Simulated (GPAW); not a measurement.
# MgSe (P6_3mc): G0W0 on several meshes in GPAW

Wanted: mesh dependence and cost of G0W0 for MgSe (P6_3mc).

Calculated with GPAW 26.7.0; LDA and many-body steps on it, plane waves.

### Step 1. The starting structure

The structure is hexagonal, space group P6_3mc (No. 186). Conventional cell: a = 4.221 Å, b = 4.221 Å, c = 6.817 Å, α = 90.00°, β = 90.00°, γ = 120.00°. Mg has 4 Se at 2.57 to 2.58 Å nearest. Nearest to Se lie 4 Mg at 2.57 to 2.58 Å. Farther neighbours and most contacts between anions are not listed.

Coordinates:

```xyz
4
Lattice="4.2215 0.0000 0.0000 -2.1107 3.6559 0.0000 0.0000 0.0000 6.8167" Properties=species:S:1:pos:R:3 pbc="T T T"
Mg    2.1107    1.2186    3.3969
Mg    0.0000    2.4373    6.8052
Se    2.1107    1.2186    5.9761
Se    0.0000    2.4373    2.5678
```

The cell and positions are those that the Materials Project relaxed with its own functionals (PBE, PBE+U or r2SCAN), kept fixed. This is not the form that MgSe usually takes at ambient conditions.

### Step 2. Empty states on the mesh, 3×3×2 mesh, 248 bands

This step: GPAW 26.7.0; DFT, LDA, plane waves, PAW.

The sums over transitions need many empty states on a uniform mesh; this step solves for them.

run.py reads:

```python
import json
import numpy as np
from gpaw.mpi import world
from gpaw import GPAW

calc = GPAW('gs.gpw').fixed_density(kpts={'size': (3, 3, 2), 'gamma': True},
    parallel={'domain': 1, 'band': 1},
    txt='nscf.txt')
calc.diagonalize_full_hamiltonian(nbands=248)
calc.write('full.gpw', mode='all')
res = {}
kpts = calc.get_ibz_k_points()
res['kpts'] = kpts
res['eigenvalues'] = [calc.get_eigenvalues(kpt=k) for k in range(len(kpts))]
res['n_electrons'] = calc.get_number_of_electrons()

if world.rank == 0:
    with open('result.json', 'w') as f:
        json.dump(res, f, default=lambda x: x.tolist())
```

Run with:

```
$ mpirun -n 4 gpaw python run.py
```

Numbers of over 12 decimals in the logs are rounded to 6 here.

The log of the run:

```text
Diagonalizing LCAO Hamiltonian
Converting LCAO to pw mode
convergence criteria:
- Maximum integral of absolute [eigenst]ate change: 4e-08 eV^2 / valence electron
maximum number of iterations: 100

SCF iterations
|iter     |     time |      energy | eigst |  dens |
|iter:   1|  |             | +0.49 |       |
|iter:   2|  |             | -0.73 |       |
|iter:   3|  |             | -1.49 |       |
[...]
|iter:   8|  |             | -6.06 |       |
|iter:   9|  |             | -6.81 |       |
|iter:  10|  |             | -7.47c|       |
SCF steps: 10
  __  _  _
 | _ |_)|_||  |
 |__||  | ||/\| - 26.7.0

Input parameters:
  mode=PW(ecut=450.000000),
  convergence={'density': 1e-06, 'bands': -3},
  gpts=array([21, 21, 35]),
  kpts=MonkhorstPack(size=(3, 3, 2), gamma=True),
  maxiter=100,
  nbands=24,
  occupations=Occupations(name='fermi-dirac', width=0.001, fixmagmom=False),
  parallel={'domain': 1, 'band': 1},
  xc=XC(name='LDA')
Matrix size: 2297x2297
# Writing to full.gpw (mode='all')
  [... matrices ...]

timing:  # [seconds]
  Total: 22.687  # ━━━━━━━━━━━━━━━━━━━━━━━━━━━━━━━━━━━━━━━━━━━━━━━━━━━━━━━━━━
```

Elapsed: 27 s, on 4 MPI ranks of Arm Neoverse V1, shared host; peak memory 2 GiB.

Numbers from this step:

- gap: 2.405 eV
- k of the valence top: 0, 0, 0
- k of the conduction bottom: 0, 0, 0
- least direct gap: 2.405 eV
- k points computed: 6
- lowest point of the top converged band, above the valence top: 89.4761 eV

On this mesh the gap is 2.405 eV.

### Step 3. 3×3×2

Now the one-shot GW correction: screening in the RPA, then the self-energy of the levels asked for.

This step: G0W0 on LDA, plane waves, PAW.

run.py reads:

```python
import json
import numpy as np
from gpaw.mpi import world
from gpaw.response.g0w0 import G0W0

gw = G0W0('full.gpw',
    filename='gw',
    kpts=[0],
    bands=(14, 18),
    ecut=60,
    nbands=111,
    integrate_gamma='WS',
    ppa=True)
gw.calculate()
res = {mode: {k: v for k, v in r.items() if k != 'sigma_eskwn'}
       for mode, r in gw.all_results.items()}

if world.rank == 0:
    with open('result.json', 'w') as f:
        json.dump(res, f, default=lambda x: x.tolist())
```

Run with:

```
$ mpirun -n 4 gpaw python run.py
```

The log of the run:

```text
Using integrator: PointIntegrator
FrequencyGridDescriptor(from 0.000+0.000j to 0.000+27.211j eV, 2 points)
Nonperiodic BCs:  [False False False]
Using integrator: PointIntegrator
FrequencyGridDescriptor(from 0.000+0.000j to 0.000+27.211j eV, 2 points)
Nonperiodic BCs:  [False False False]
  ___  _ _ _
 |   || | | |
 | | || | | |
 |__ ||_____|
 |___|

BZ k-points: Symmetries present (total): 6

  [... matrices ...]
18 k-points: 3 x 3 x 2 Monkhorst-Pack grid + [0.000000,0.000000,1/4]
6 k-points in the irreducible part of the Brillouin zone
       k-points in crystal coordinates                weights
   0:     0.00000000    0.00000000    0.00000000          1/18
   1:     0.00000000    0.00000000    0.50000000          1/18
   2:     0.33333333    0.00000000    0.00000000          6/18
   3:     0.33333333    0.00000000    0.50000000          6/18
   4:     0.33333333    0.33333333    0.00000000          2/18
   5:     0.33333333    0.33333333    0.50000000          2/18

Distributing spins, k-points and bands (1 x 1 x 4) over 4 processes
Number of blocks: 1

Quasi particle states:
k-points (IBZ indices): [0]
Band range: (14, 18)
  [... matrices ...]
Computational parameters:
Plane wave cut-off: 60 eV
Number of bands: 111
Coulomb cutoff: None
Broadening: 0.1 eV

fxc modes: GW
Kernel: RPA
Using Godby-Needs plasmon-pole approximation:
  Fitting energy: i*E0, E0 = 1.000 Hartree
Summing all q:

Calculating screened Coulomb potential
No Coulomb truncation
FrequencyGridDescriptor(from 0.000+0.000j to 0.000+27.211j eV, 2 points)
Removing empty qpoint cache files...

Calculating chi0 body with:
    Ground state adapter containing:
    Number of spins: 1
    Number of kpoints: 18
    Number of irreducible kpoints: 6
    Number of completely occupied states: 16
    Number of partially occupied states: 16
    Occupied states memory: 3.768310546875 M / cpu

    Linear response parametrization:
    q_c: [0.0, 0.0, 0.0]
    Number of frequency points: 2
    Planewave cutoff: 60.0
    Number of bands: 111
    Number of planewaves: 111
    Broadening (eta): 1e-06
    comm.size: 4
    kncomm.size: 4
    blockcomm.size: 1

    Memory estimate of potentially large arrays:
        chi0_wGG: 0.376007 M / cpu
Integrating chi0 body.

Symmetries of q_c:
    Direct symmetries (Uq -> q): 6
    Indirect symmetries (TUq -> q): 6
In total 12 allowed symmetries.

  [... matrices ...]
6 groups of equivalent kpoints. 66.666667% reduction.

Integral kind: response function
Integrating chi0 head and wings.

Symmetries of q_c:
    Direct symmetries (Uq -> q): 6
    Indirect symmetries (TUq -> q): 6
In total 12 allowed symmetries.

  [... matrices ...]
6 groups of equivalent kpoints. 66.666667% reduction.

Integral kind: response function wings

Calculating chi0 body with:
    Ground state adapter containing:
    Number of spins: 1
    Number of kpoints: 18
    Number of irreducible kpoints: 6
    Number of completely occupied states: 16
    Number of partially occupied states: 16
    Occupied states memory: 3.768310546875 M / cpu

[... the further q-points ...]

Results:
f:      Occupation numbers
eps:     KS-eigenvalues [eV]
vxc:     KS vxc [eV]
exx:     Exact exchange [eV]
sigma:   Self-energies [eV]
dsigma:  Self-energy derivatives
Z:       Renormalization factors
qp:      QP-energies [eV]

k-point 0 (0): (0.000, 0.000, 0.000)                GW
band       f     eps     vxc     exx   sigma  dsigma       Z      qp
                                                                   GW
  14   1.000   1.750 -14.874 -17.563   2.086  -0.263   0.792   1.273
  15   1.000   1.810 -14.922 -17.454   1.991  -0.262   0.793   1.381
  16   0.000   4.215 -11.101  -6.818  -3.178  -0.222   0.818   5.119
  17   0.000   5.541 -10.353  -5.815  -3.428  -0.227   0.815   6.446
```

Run time: 14 s. Hardware: 4 MPI ranks; peak memory 1.1 GiB; 56 s of CPU time.

Numbers from this step:

- G0W0 gap on the points computed: 3.738 eV
- least direct G0W0 gap on the computed points: 3.738 eV
- Z at the valence top: 0.7927
- Z at the conduction bottom: 0.8185
- starting gap on the mesh: 2.405 eV
- k of the valence top: 0, 0, 0
- k of the conduction bottom: 0, 0, 0

The gap on the mesh goes from 2.40 eV to 3.74 eV, a correction of +1.33 eV.

### Step 4. Empty states on the mesh, 3×3×1 mesh, 121 bands

This step: DFT, LDA, plane waves, PAW.

run.py reads:

```python
import json
import numpy as np
from gpaw.mpi import world
from gpaw import GPAW

calc = GPAW('gs.gpw').fixed_density(kpts={'size': (3, 3, 1), 'gamma': True},
    nbands=141,
    convergence={'bands': 121},
    txt='nscf.txt')
calc.write('full.gpw', mode='all')
res = {}
kpts = calc.get_ibz_k_points()
res['kpts'] = kpts
res['eigenvalues'] = [calc.get_eigenvalues(kpt=k) for k in range(len(kpts))]
res['n_electrons'] = calc.get_number_of_electrons()

if world.rank == 0:
    with open('result.json', 'w') as f:
        json.dump(res, f, default=lambda x: x.tolist())
```

Run with:

```
$ mpirun -n 4 gpaw python run.py
```

The log of the run:

```text
Diagonalizing LCAO Hamiltonian
Converting LCAO to pw mode
convergence criteria:
- Maximum integral of absolute [eigenst]ate change: 4e-08 eV^2 / valence electron
maximum number of iterations: 100

SCF iterations
|iter     |     time |      energy | eigst |  dens |
|iter:   1|  |             | +3.99 |       |
|iter:   2|  |             | +2.76 |       |
|iter:   3|  |             | +1.63 |       |
[...]
|iter:  12|  |             | -6.86 |       |
|iter:  13|  |             | -7.24 |       |
|iter:  14|  |             | -7.80c|       |
SCF steps: 14
  __  _  _
 | _ |_)|_||  |
 |__||  | ||/\| - 26.7.0

Input parameters:
  mode=PW(ecut=450.000000),
  convergence={'bands': 121},
  gpts=array([21, 21, 35]),
  kpts=MonkhorstPack(size=(3, 3, 1), gamma=True),
  maxiter=100,
  nbands=141,
  occupations=Occupations(name='fermi-dirac', width=0.001, fixmagmom=False),
  parallel={},
  xc=XC(name='LDA')
# Writing to full.gpw (mode='all')
  [... matrices ...]

timing:  # [seconds]
  Total: 0.047  # ━━━━━━━━━━━━━━━━━━━━━━━━━━━━━━━━━━━━━━━━━━━━━━━━━━━━━━━━━━━
```

Run time: 12 s. Hardware: 4 MPI ranks; peak memory 0.64 GiB.

This step gave:

```
gap                                                           : 2.405 eV
k of the valence top                                          : 0, 0, 0
k of the conduction bottom                                    : 0, 0, 0
least direct gap                                              : 2.405 eV
k points computed                                             : 3
lowest point of the top converged band, above the valence top : 52.0269 eV
```

On this mesh the gap is 2.405 eV.

### Step 5. 3×3×1

This step: G0W0 on LDA, plane waves, PAW.

run.py reads:

```python
import json
import numpy as np
from gpaw.mpi import world
from gpaw.response.g0w0 import G0W0

gw = G0W0('full.gpw',
    filename='gw',
    kpts=[0],
    bands=(14, 18),
    ecut=60,
    nbands=111,
    integrate_gamma='WS',
    ppa=True)
gw.calculate()
res = {mode: {k: v for k, v in r.items() if k != 'sigma_eskwn'}
       for mode, r in gw.all_results.items()}

if world.rank == 0:
    with open('result.json', 'w') as f:
        json.dump(res, f, default=lambda x: x.tolist())
```

Run with:

```
$ mpirun -n 4 gpaw python run.py
```

The log of the run:

```text
Using integrator: PointIntegrator
FrequencyGridDescriptor(from 0.000+0.000j to 0.000+27.211j eV, 2 points)
Nonperiodic BCs:  [False False False]
Using integrator: PointIntegrator
FrequencyGridDescriptor(from 0.000+0.000j to 0.000+27.211j eV, 2 points)
Nonperiodic BCs:  [False False False]
  ___  _ _ _
 |   || | | |
 | | || | | |
 |__ ||_____|
 |___|

BZ k-points: Symmetries present (total): 6

  [... matrices ...]
9 k-points: 3 x 3 x 1 Monkhorst-Pack grid
3 k-points in the irreducible part of the Brillouin zone
       k-points in crystal coordinates                weights
   0:     0.00000000    0.00000000    0.00000000          1/9
   1:     0.33333333    0.00000000    0.00000000          6/9
   2:     0.33333333    0.33333333    0.00000000          2/9

Distributing spins, k-points and bands (1 x 1 x 4) over 4 processes
Number of blocks: 1

Quasi particle states:
k-points (IBZ indices): [0]
Band range: (14, 18)
  [... matrices ...]
Computational parameters:
Plane wave cut-off: 60 eV
Number of bands: 111
Coulomb cutoff: None
Broadening: 0.1 eV

fxc modes: GW
Kernel: RPA
Using Godby-Needs plasmon-pole approximation:
  Fitting energy: i*E0, E0 = 1.000 Hartree
Summing all q:

Calculating screened Coulomb potential
No Coulomb truncation
FrequencyGridDescriptor(from 0.000+0.000j to 0.000+27.211j eV, 2 points)
Removing empty qpoint cache files...

Calculating chi0 body with:
    Ground state adapter containing:
    Number of spins: 1
    Number of kpoints: 9
    Number of irreducible kpoints: 3
    Number of completely occupied states: 16
    Number of partially occupied states: 16
    Occupied states memory: 3.768310546875 M / cpu

    Linear response parametrization:
    q_c: [0.0, 0.0, 0.0]
    Number of frequency points: 2
    Planewave cutoff: 60.0
    Number of bands: 111
    Number of planewaves: 111
    Broadening (eta): 1e-06
    comm.size: 4
    kncomm.size: 4
    blockcomm.size: 1

    Memory estimate of potentially large arrays:
        chi0_wGG: 0.376007 M / cpu
Integrating chi0 body.

Symmetries of q_c:
    Direct symmetries (Uq -> q): 6
    Indirect symmetries (TUq -> q): 6
In total 12 allowed symmetries.

  [... matrices ...]
3 groups of equivalent kpoints. 66.666667% reduction.

Integral kind: response function
Integrating chi0 head and wings.

Symmetries of q_c:
    Direct symmetries (Uq -> q): 6
    Indirect symmetries (TUq -> q): 6
In total 12 allowed symmetries.

  [... matrices ...]
3 groups of equivalent kpoints. 66.666667% reduction.

Integral kind: response function wings

Calculating chi0 body with:
    Ground state adapter containing:
    Number of spins: 1
    Number of kpoints: 9
    Number of irreducible kpoints: 3
    Number of completely occupied states: 16
    Number of partially occupied states: 16
    Occupied states memory: 3.768310546875 M / cpu

[... the further q-points ...]

Results:
f:      Occupation numbers
eps:     KS-eigenvalues [eV]
vxc:     KS vxc [eV]
exx:     Exact exchange [eV]
sigma:   Self-energies [eV]
dsigma:  Self-energy derivatives
Z:       Renormalization factors
qp:      QP-energies [eV]

k-point 0 (0): (0.000, 0.000, 0.000)                GW
band       f     eps     vxc     exx   sigma  dsigma       Z      qp
                                                                   GW
  14   1.000   1.750 -14.874 -17.546   2.143  -0.269   0.788   1.333
  15   1.000   1.810 -14.922 -17.613   2.156  -0.271   0.787   1.389
  16   0.000   4.215 -11.101  -6.700  -3.334  -0.231   0.812   5.081
  17   0.000   5.541 -10.353  -5.837  -3.474  -0.234   0.810   6.385
```

Run time: 7.8 s. Hardware: 4 MPI ranks; peak memory 1.1 GiB.

This step gave:

* G0W0 gap on the points computed: 3.692 eV
* least direct G0W0 gap on the computed points: 3.692 eV
* Z at the valence top: 0.7869
* Z at the conduction bottom: 0.8121
* starting gap on the mesh: 2.405 eV
* k of the valence top: 0, 0, 0
* k of the conduction bottom: 0, 0, 0

Against G0W0 in GPAW (3×3×2 mesh, 111 bands, screening to 60 eV, Godby-Needs plasmon pole), the gap moves by −0.046 eV.

### Step 6. Side by side

Times are wall times on 4 MPI ranks of Arm Neoverse V1, shared host, good to a factor of about two.

```tsv
run	mesh	bands	screening cutoff (eV)	DFT gap (eV)	gap on the mesh (eV)	direct (eV)	time
3×3×2	3×3×2	111	60	2.405	3.738	3.738	14 s
3×3×1	3×3×1	111	60	2.405	3.692	3.692	7.8 s
```

### Step 7. Outcome

```json
{"3×3×2": "3.738 eV", "3×3×1": "3.692 eV", "known limits": "not at the basis limit; no spin-orbit coupling; coarse k mesh"}
```

3×3×1: −0.046 eV against 3×3×2. Bands and cutoff are finite, so the gap is not at the basis limit. The miss can reach some tenths of an eV and take either sign; the mesh is an error of its own. These stock PAW sets were not made for GW; the filled d or f shell of Se lies in the frozen core, which bears on start and correction. In the G0W0 runs levels were corrected at 1 k point alone, so a gap called «on the mesh» is the least over those, and an edge elsewhere would be missed. The 3×3×2 mesh is coarse for this cell, which bears on the long-range parts of exchange and screening. Mesh or cutoff lie under what a gap needs, so these runs test behaviour and cost; their gaps are not to be quoted. The many-body steps are scalar-relativistic: spin-orbit coupling is not in them.

[Paths, hosts, dates, memory and timing lines, banners, echoed tables and standing remarks are left out of the program output.]

[Logs are printed without paths, hosts, clocks, repeated set-up lines and the standing remarks that a program may print on its own settings, such as how far it seeks lower states.]

[Runs of the session that timed out or met a known fault of the program may be left out.]

[Hosts, paths, dates, database ids (printed as entryN), source tags and the programs' standing remarks are cut or masked in the printed files.]
